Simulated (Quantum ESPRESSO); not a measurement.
# E(M) of MnAu

Wanted: E(M) for MnAu from a parallel start.

Main program and level: Quantum ESPRESSO 7.5; PBE; plane waves with GBRV 1.5 PBE potentials, no spin-orbit coupling.

**1. Set-up**

The structure is tetragonal, space group P4/mmm (No. 123). The conventional cell has a = 3.189 Å, b = 3.189 Å, c = 3.310 Å, α = 90.00°, β = 90.00°, γ = 90.00°. Nearest to Mn lie 8 Au at 2.80 Å. Nearest to Au lie 8 Mn at 2.80 Å. Farther neighbours are not listed.

As a file:

```cif
data_structure
_symmetry_space_group_name_H-M 'P 1'
_symmetry_Int_Tables_number 1
_cell_length_a 3.1887
_cell_length_b 3.1887
_cell_length_c 3.3099
_cell_angle_alpha 90.000
_cell_angle_beta 90.000
_cell_angle_gamma 90.000
_cell_volume 33.65
loop_
_atom_site_label
_atom_site_type_symbol
_atom_site_fract_x
_atom_site_fract_y
_atom_site_fract_z
_atom_site_occupancy
Mn1 Mn 0.50000 0.50000 0.50000 1
Au2 Au 0.00000 0.00000 0.00000 1
```

The cell comes from Materials Project 2023-11-01, a database of computed structures, and need not be the stable phase.

**2. No moment imposed**

ASE passes magmoms on as starting_magnetization. pw.x reads values of 1 or more as Bohr magnetons; where all are smaller, it reads them as fractions of the valence charge.

Contents of pw.py:

```python
from ase import Atoms
from ase.calculators.espresso import Espresso, EspressoProfile

atoms = Atoms(['Mn', 'Au'],
    cell=[[3.188725, 0.0, 0.0],
         [0.0, 3.188725, 0.0],
         [0.0, 0.0, 3.309863]],
    scaled_positions=[[0.5, 0.5, 0.5],
         [0.0, 0.0, 0.0]],
    pbc=True,
    magmoms=[3.5, 0.0])
input_data = {
    'control': {'calculation': 'scf', 'prefix': 'pwscf', 'outdir': './tmp', 'disk_io': 'nowf'},
    'system': {'ecutwfc': 40.0, 'ecutrho': 280.0, 'nbnd': 22, 'occupations': 'smearing', 'smearing': 'fd', 'degauss': 0.00734986, 'nspin': 2},
    'electrons': {'conv_thr': 4e-09, 'electron_maxstep': 150, 'mixing_beta': 0.3},
}
atoms.calc = Espresso(
    profile=EspressoProfile(command='mpirun -n 2 pw.x -nk 2', pseudo_dir='pseudo'),
    pseudopotentials={'Mn': 'mn_pbe_v1.5.uspp.F.UPF', 'Au': 'au_pbe_v1.uspp.F.UPF'},
    input_data=input_data,
    kpts=(8, 8, 8),
    koffset=(0, 0, 0))
atoms.get_potential_energy()
energy = atoms.calc.results['free_energy']
print(f'free energy: {energy:.6f} eV')
print('site moments (muB):', atoms.get_magnetic_moments().round(3))
```

Command:

```console
OMP_NUM_THREADS=1 python3 pw.py > pw.log
```

Planned after this: moment fixed at 0 μB; moment fixed at 0.929 μB; moment fixed at 1.858 μB; the curve.

Before running: what should come out for the energy at zero total moment?

At zero total moment the site moments vanish, so the 1630 meV a cell is the energy of forming them. The points show one minimum alone. The cell holds one seeded atom, so opposed orders, which may lie lower, cannot form in it.

| Quantity | Value |
| --- | --- |
| moment of the free run | 4.13 μB a cell |
| energy at zero total moment | 1630 meV a cell over the lowest |
| ΔE/ΔM² from the lowest point to 4.64 and to 3.71 μB | 446 and 422 meV/μB² |

Energies are free energies at an electronic temperature of 1160 K, which lowers moments and differences where the moments are itinerant.

Measured cost of this study's runs, whether or not they are used above (Quantum ESPRESSO, whole script, PBE, spin-polarised, MnAu, 2 atoms, k-mesh 8×8×8, cutoff 544.2 eV): 8 runs, 26 to 54 s each, on 2 MPI ranks of Arm Neoverse V1, shared host.

[Logs and program files are shortened in this print: banners, set-up blocks, solver, clock and traceback lines can be left out without a mark of their own.]

[Logs are printed without paths, hosts, clocks, repeated set-up lines and the standing remarks that a program may print on its own settings, such as how far it seeks lower states.]

[Hosts, paths, dates, database ids (printed as entryN), source tags and the programs' standing remarks are cut or masked in the printed files.]

[Where a cell is said to come from a database of computed structures, the database is the Materials Project.]
